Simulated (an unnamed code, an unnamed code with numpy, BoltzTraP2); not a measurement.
# VCl2O: band edges, effective masses and transport, part 6 of 6

Wanted: the gap, valleys, effective masses and constant-relaxation-time transport of VCl2O.

unnamed code; DFT LDA+U, scalar-relativistic, plane waves, PAW.

So far, hole density-of-states mass at 300 K (m_e): step 10 (transport from the interpolated bands) 2.95.

### Step 11. The same bands in BoltzTraP2

A public code on the same bands checks the own sums.

This step: DFT LDA+U, scalar-relativistic, plane waves, PAW; rigid bands, constant relaxation time (BoltzTraP2 26.3.1).

Launch:

```
$ btp2 -vv -n 2 interpolate -m 10 -e -0.1 -E 0.1 boltztrap.boltztrap
$ btp2 -vv -n 2 integrate interpolation.bt2 200:900:200
```

Numbers of over 12 decimals in the logs are rounded to 6 here.

Log:

```text
[... loader messages cut ...]
INFO    │ successfully loaded a VASP calculation
INFO    │ Fermi energy: 0.194155
INFO    │ Number of independent second-order linear response tensors: 3
INFO    │ Nvalence (before BANDANA) = 33.0
INFO    │ BANDANA output
INFO    │ 12 0.055055 0.121809 True
INFO    │ 13 0.080715 0.130747 True
INFO    │ 14 0.104909 0.140452 True
INFO    │ 15 0.129766 0.153593 True
INFO    │ 16 0.143451 0.163996 True
INFO    │ 17 0.224313 0.292683 True
INFO    │ 18 0.236478 0.296667 True
INFO    │ 19 0.276471 0.300753 True
INFO    │ 20 0.287054 0.373772 True
INFO    │ 38 0.054274 0.096064 True
INFO    │ 39 0.059271 0.132584 True
INFO    │ 40 0.086802 0.138691 True
INFO    │ 41 0.106697 0.148120 True
INFO    │ 42 0.131114 0.156868 True
INFO    │ 43 0.253530 0.310617 True
INFO    │ 44 0.264871 0.320157 True
INFO    │ 45 0.272120 0.323320 True
INFO    │ Nvalence (after BANDANA chops off low and high lying bands) = 10.0
INFO    │ there are 280 irreducible k points in the input
INFO    │ 2800 irreducible k points have been requested
INFO    │ 8 unique rotations
INFO    │ 22400 total k points in the sphere
INFO    │ 3083 irreducible k points have been generated
INFO    │ the interpolation took 0.232 s
INFO    │ about to save the results to <dir>
INFO    │ saving the results took 0.162 s
INFO    │ successfully loaded a BT2 calculation
INFO    │ Fermi energy: 0.194155
INFO    │ sucessfully loaded interpolation.bt2
INFO    │ rebuilding the bands took 1.19 s
INFO    │ computing the DOS took 0.68 s
INFO    │ smoothing the DOS took 0.00119 s
INFO    │ Temperatures: [200. 400. 600. 800.]
INFO    │ Fermi level from DFT: 0.194155
INFO    │ Refined Fermi level: 0.194269
INFO    │ Intrinsic chemical potential for each T: [0.19426864 0
```

Run time: 5.6 s. Hardware: 2 threads of Intel Xeon 6975P-C (Granite Rapids), shared host; peak memory 1.5 GiB.

Resolved: 1.6 or more steps of the interpolation mesh to the thermal or Fermi wavevector, and some 400 points in the thermal shell; interpolated between the rows of .condtens and .halltens to the stated doping. Transport, by row, the first 40 of 48 rows:

| T (K) | doping (cm^-3, + holes) | mu - E_VBM (eV) | S x (uV/K) | S y (uV/K) | S z (uV/K) | sigma/tau x (1/(Ω m s)) | sigma/tau y (1/(Ω m s)) | sigma/tau z (1/(Ω m s)) | kappa_e/tau x (W/(m K s)) | kappa_e/tau y (W/(m K s)) | kappa_e/tau z (W/(m K s)) | R_H xyz, B along z (cm³/C) | resolved by the mesh |
| --- | --- | --- | --- | --- | --- | --- | --- | --- | --- | --- | --- | --- | --- |
| 200 | -1.00e21 | 1.814 | -32.2 | -13.5 | -39.4 | 1.15e19 | 1.96e17 | 5.20e19 | 5.18e13 | 8.92e11 | 2.39e14 | -0.00453 | yes |
| 200 | -3.00e20 | 1.718 | -62.3 | -100.9 | -71.5 | 4.56e18 | 7.74e16 | 1.70e19 | 2.12e13 | 3.08e11 | 8.29e13 | -0.00621 | yes |
| 200 | -1.00e20 | 1.662 | -119.1 | -153.5 | -127.1 | 1.73e18 | 1.86e16 | 5.93e18 | 6.53e12 | 9.62e10 | 2.36e13 | -9.23e-4 | no |
| 200 | -3.00e19 | 1.628 | -214.2 | -231.1 | -222.7 | 5.46e17 | 5.55e15 | 1.80e18 | 1.78e12 | 2.61e10 | 6.22e12 | -0.0334 | no |
| 200 | -1.00e19 | 1.606 | -306.9 | -317.5 | -315.7 | 1.85e17 | 1.90e15 | 6.03e17 | 5.74e11 | 8.48e9 | 1.99e12 | -0.145 | no |
| 200 | -1.00e18 | 1.564 | -504.4 | -512 | -513.4 | 1.87e16 | 1.93e14 | 6.04e16 | 5.65e10 | 8.37e8 | 1.95e11 | -1.69 | no |
| 200 | 1.00e18 | 0.0662 | 610.1 | 564.7 | 517.9 | 2.43e16 | 8.43e15 | 6.42e15 | 1.53e11 | 3.68e10 | 1.79e10 | 6.17 | yes |
| 200 | 1.00e19 | 0.0257 | 415.8 | 369.6 | 321.7 | 2.42e17 | 8.33e16 | 6.24e16 | 1.52e12 | 3.66e11 | 1.77e11 | 0.617 | yes |
| 200 | 3.00e19 | 0.0049 | 329.9 | 282.1 | 232 | 7.25e17 | 2.43e17 | 1.76e17 | 4.52e12 | 1.08e12 | 5.18e11 | 0.205 | yes |
| 200 | 1.00e20 | -0.0207 | 251.1 | 199.2 | 144 | 2.39e18 | 7.46e17 | 4.77e17 | 1.42e13 | 3.32e12 | 1.58e12 | 0.0613 | yes |
| 200 | 3.00e20 | -0.0482 | 196.4 | 142.6 | 86.2 | 7.06e18 | 1.87e18 | 9.28e17 | 3.54e13 | 8.09e12 | 3.83e12 | 0.0199 | yes |
| 200 | 1.00e21 | -0.0837 | 131.2 | 92.4 | 64.9 | 2.28e19 | 4.46e18 | 1.49e18 | 8.72e13 | 1.78e13 | 8.70e12 | 0.00566 | yes |
| 400 | -1.00e21 | 1.81 | -50 | -39.4 | -73.8 | 1.08e19 | 1.83e17 | 5.10e19 | 7.59e13 | 1.42e12 | 4.36e14 | -0.00398 | yes |
| 400 | -3.00e20 | 1.704 | -117.7 | -136.4 | -135.9 | 4.21e18 | 7.14e16 | 1.66e19 | 3.18e13 | 4.31e11 | 1.43e14 | -0.00809 | yes |
| 400 | -1.00e20 | 1.641 | -193.3 | -228.2 | -209.7 | 1.55e18 | 2.19e16 | 5.71e18 | 1.08e13 | 1.49e11 | 4.63e13 | -0.0148 | yes |
| 400 | -3.00e19 | 1.59 | -291.2 | -327.1 | -306.7 | 4.84e17 | 6.35e15 | 1.73e18 | 3.18e12 | 4.53e10 | 1.33e13 | -0.0448 | yes |
| 400 | -1.00e19 | 1.55 | -384.3 | -419.9 | -399.7 | 1.63e17 | 2.10e15 | 5.80e17 | 1.05e12 | 1.51e10 | 4.38e12 | -0.135 | yes |
| 400 | -1.00e18 | 1.469 | -582.1 | -617.4 | -597.4 | 1.64e16 | 2.09e14 | 5.81e16 | 1.05e11 | 1.52e9 | 4.35e11 | -1.36 | yes |
| 400 | 1.00e18 | 0.1921 | 758.6 | 712.2 | 683.5 | 2.20e16 | 4.97e15 | 2.59e15 | 1.52e11 | 3.60e10 | 2.61e10 | 5.88 | yes |
| 400 | 1.00e19 | 0.1125 | 560.7 | 514.6 | 486.5 | 2.20e17 | 4.95e16 | 2.56e16 | 1.52e12 | 3.61e11 | 2.63e11 | 0.588 | yes |
| 400 | 3.00e19 | 0.0742 | 466.9 | 421.3 | 394.4 | 6.59e17 | 1.47e17 | 7.55e16 | 4.52e12 | 1.07e12 | 7.85e11 | 0.196 | yes |
| 400 | 1.00e20 | 0.0312 | 365.8 | 322.2 | 299.1 | 2.19e18 | 4.76e17 | 2.36e17 | 1.46e13 | 3.47e12 | 2.56e12 | 0.0582 | yes |
| 400 | 3.00e20 | -0.0106 | 276.7 | 238.2 | 226 | 6.48e18 | 1.33e18 | 6.14e17 | 4.10e13 | 9.68e12 | 7.20e12 | 0.019 | yes |
| 400 | 1.00e21 | -0.0633 | 181.5 | 156.8 | 178 | 2.09e19 | 3.75e18 | 1.56e18 | 1.22e14 | 2.79e13 | 2.01e13 | 0.00537 | yes |
| 600 | -1.00e21 | 1.8 | -64.7 | -68.7 | -103.6 | 9.63e18 | 1.67e17 | 4.95e19 | 8.34e13 | 1.82e12 | 6.00e14 | -0.00343 | yes |
| 600 | -3.00e20 | 1.683 | -152.6 | -164.7 | -181.2 | 3.76e18 | 6.34e16 | 1.60e19 | 3.29e13 | 5.23e11 | 1.88e14 | -0.00911 | yes |
| 600 | -1.00e20 | 1.607 | -238.2 | -259.5 | -264.3 | 1.36e18 | 2.13e16 | 5.47e18 | 1.17e13 | 1.73e11 | 6.29e13 | -0.0219 | yes |
| 600 | -3.00e19 | 1.538 | -338.6 | -362.8 | -363.8 | 4.22e17 | 6.34e15 | 1.66e18 | 3.56e12 | 5.22e10 | 1.88e13 | -0.0672 | yes |
| 600 | -1.00e19 | 1.479 | -432.3 | -457.2 | -457.3 | 1.42e17 | 2.11e15 | 5.54e17 | 1.19e12 | 1.74e10 | 6.24e12 | -0.197 | yes |
| 600 | -1.00e18 | 1.359 | -630.3 | -655.5 | -655.1 | 1.43e16 | 2.11e14 | 5.55e16 | 1.19e11 | 1.74e9 | 6.21e11 | -1.96 | yes |
| 600 | 1.00e18 | 0.3359 | 800.9 | 784.6 | 807.5 | 1.98e16 | 3.85e15 | 1.98e15 | 1.46e11 | 4.23e10 | 3.57e10 | 5.41 | yes |
| 600 | 1.00e19 | 0.2167 | 602.6 | 586.5 | 610 | 1.98e17 | 3.84e16 | 1.97e16 | 1.47e12 | 4.25e11 | 3.60e11 | 0.54 | yes |
| 600 | 3.00e19 | 0.1596 | 508.1 | 492.4 | 516.5 | 5.94e17 | 1.15e17 | 5.89e16 | 4.39e12 | 1.27e12 | 1.08e12 | 0.18 | yes |
| 600 | 1.00e20 | 0.0963 | 404.8 | 390.3 | 416.8 | 1.97e18 | 3.78e17 | 1.93e17 | 1.45e13 | 4.21e12 | 3.53e12 | 0.0536 | yes |
| 600 | 3.00e20 | 0.0366 | 311.1 | 300 | 332.6 | 5.87e18 | 1.10e18 | 5.57e17 | 4.28e13 | 1.24e13 | 1.02e13 | 0.0175 | yes |
| 600 | 1.00e21 | -0.0354 | 209.1 | 208.1 | 255.7 | 1.89e19 | 3.37e18 | 1.73e18 | 1.38e14 | 3.96e13 | 3.04e13 | 0.00494 | yes |
| 800 | -1.00e21 | 1.786 | -79.4 | -96.8 | -129.6 | 8.49e18 | 1.53e17 | 4.77e19 | 8.26e13 | 2.20e12 | 7.38e14 | -0.00306 | yes |
| 800 | -3.00e20 | 1.655 | -175.7 | -190.7 | -215.2 | 3.29e18 | 5.62e16 | 1.53e19 | 3.07e13 | 6.27e11 | 2.27e14 | -0.00949 | yes |
| 800 | -1.00e20 | 1.563 | -266.1 | -284.6 | -302.8 | 1.18e18 | 1.94e16 | 5.23e18 | 1.09e13 | 2.05e11 | 7.61e13 | -0.0253 | yes |
| 800 | -3.00e19 | 1.474 | -368.2 | -388.2 | -403.9 | 3.65e17 | 5.86e15 | 1.58e18 | 3.35e12 | 6.12e10 | 2.29e13 | -0.0803 | yes |

Where its mesh resolves the carriers it lies within 1 µV/K of the own sums, in the mean over directions.

### Step 12. Transport again, with the gap or the interpolation changed

Another number of star functions tests whether the interpolation has settled.

This step: DFT LDA+U, scalar-relativistic, plane waves, PAW (unnamed code with numpy post-processing).

Mean of the diagonal. The Seebeck coefficient by n-type doping:

| n-type doping (cm^-3) | 300 K (μV/K) | 600 K (μV/K) | 900 K (μV/K) |
| --- | --- | --- | --- |
| 1.0e17 | -761 | -845 | -559 |
| 1.0e18 | -562 | -647 | -687 |
| 3.0e18 | -468 | -552 | -597 |
| 1.0e19 | -365 | -449 | -494 |
| 3.0e19 | -273 | -355 | -400 |
| 1.0e20 | -178 | -254 | -297 |
| 3.0e20 | -106 | -166 | -206 |
| 1.0e21 | -41.8 | -79.1 | -113 |

Mean of the diagonal. Seebeck coefficient against p-type doping:

| p-type doping (cm^-3) | 300 K (μV/K) | 600 K (μV/K) | 900 K (μV/K) |
| --- | --- | --- | --- |
| 1.0e17 | 856 | 997 | 676 |
| 1.0e18 | 657 | 798 | 856 |
| 3.0e18 | 563 | 704 | 768 |
| 1.0e19 | 460 | 600 | 665 |
| 3.0e19 | 369 | 506 | 571 |
| 1.0e20 | 274 | 404 | 468 |
| 3.0e20 | 200 | 315 | 374 |
| 1.0e21 | 137 | 224 | 275 |

Settings: bands on 12×12×12 points, 697 star functions (2 a point), sums on 55×77×60; no shift of the gap.

For p-type 1e18 cm⁻³ at 900 K the Seebeck coefficient goes from 856 to 856 µV/K.

### Step 13. What came out

| Quantity | Value |
| --- | --- |
| gap | 1.630 eV, indirect |
| valence-band maximum | k = (-0.64, 0.64, -0.36) |
| conduction-band minimum | k = (0.24, -0.24, -0.24) |
| electron masses (mₑ) | 0.44, 1.36, 29.4 |
| electron valleys | 2 |
| hole masses (mₑ) | 1.01, 2.34, 2.55 |
| hole valleys | 2 |
| Seebeck coefficient at 300 K, n-type 1e19 cm⁻³ (x, y, z) | -351, -383, -362 µV/K |
| Seebeck coefficient at 300 K, p-type 1e19 cm⁻³ (x, y, z) | 515, 458, 408 µV/K |

What this shows: VCl2O has an indirect gap of 1.63 eV at this level, from k = (-0.64, 0.64, -0.36) to k = (0.24, -0.24, -0.24), with conductivity masses of 0.99 mₑ (from the curvature) for electrons and 1.7 mₑ for holes. The conduction valley is strongly anisotropic: its heaviest mass is 67 times its lightest. A second conduction valley lies only 0.085 eV higher and fills at high doping or temperature. At 1e20 cm⁻³ and 300 K the power factor over τ is larger for holes, by a factor of 1.4; equal relaxation times are assumed, which favours heavy bands. BoltzTraP2 and the finer own interpolation differ by 0 µV/K in the median over 12 shared points, 0 at most. Between 1e17 and 1e18 cm⁻³ the Seebeck coefficient of holes falls by 198 µV/K, the (k/e) ln 10 = 198 µV/K a decade of a non-degenerate gas. At 300 K and 1e18 cm⁻³ the holes give a Lorenz number of 2.22e-8 V²/K², against 1.86e-8 for one parabolic band: non-parabolic or further bands raise it, and so does an edge that the interpolation resolves poorly, so the value is rough. Semilocal functionals usually give gaps that are too small, and light masses that are too light along with them. The magnetic state is the one reached from the typed moments and may not be the lowest. The cell carries a net moment that comes from the starting order; the ground state may order otherwise, with other bands. A valley off the symmetry points is so flat that its masses mean little at room temperature. Principal masses come from a fit over all directions and scatter against single directions by up to about 15 % where the bands are not parabolic. Heavy hole masses rest on level differences of a few meV, which the changing plane-wave count disturbs at this cutoff; they can be off by a quarter. With a net moment the two band edges can belong to opposite spins, so this gap need not be an optical one.

[Launcher and loader lines and one remark on files are left out of these logs.]

[Logs are printed without paths, hosts, clocks, repeated set-up lines and the standing remarks that a program may print on its own settings, such as how far it seeks lower states.]

[Hosts, paths, dates, database ids (printed as entryN), source tags and the programs' standing remarks are cut or masked in the printed files.]
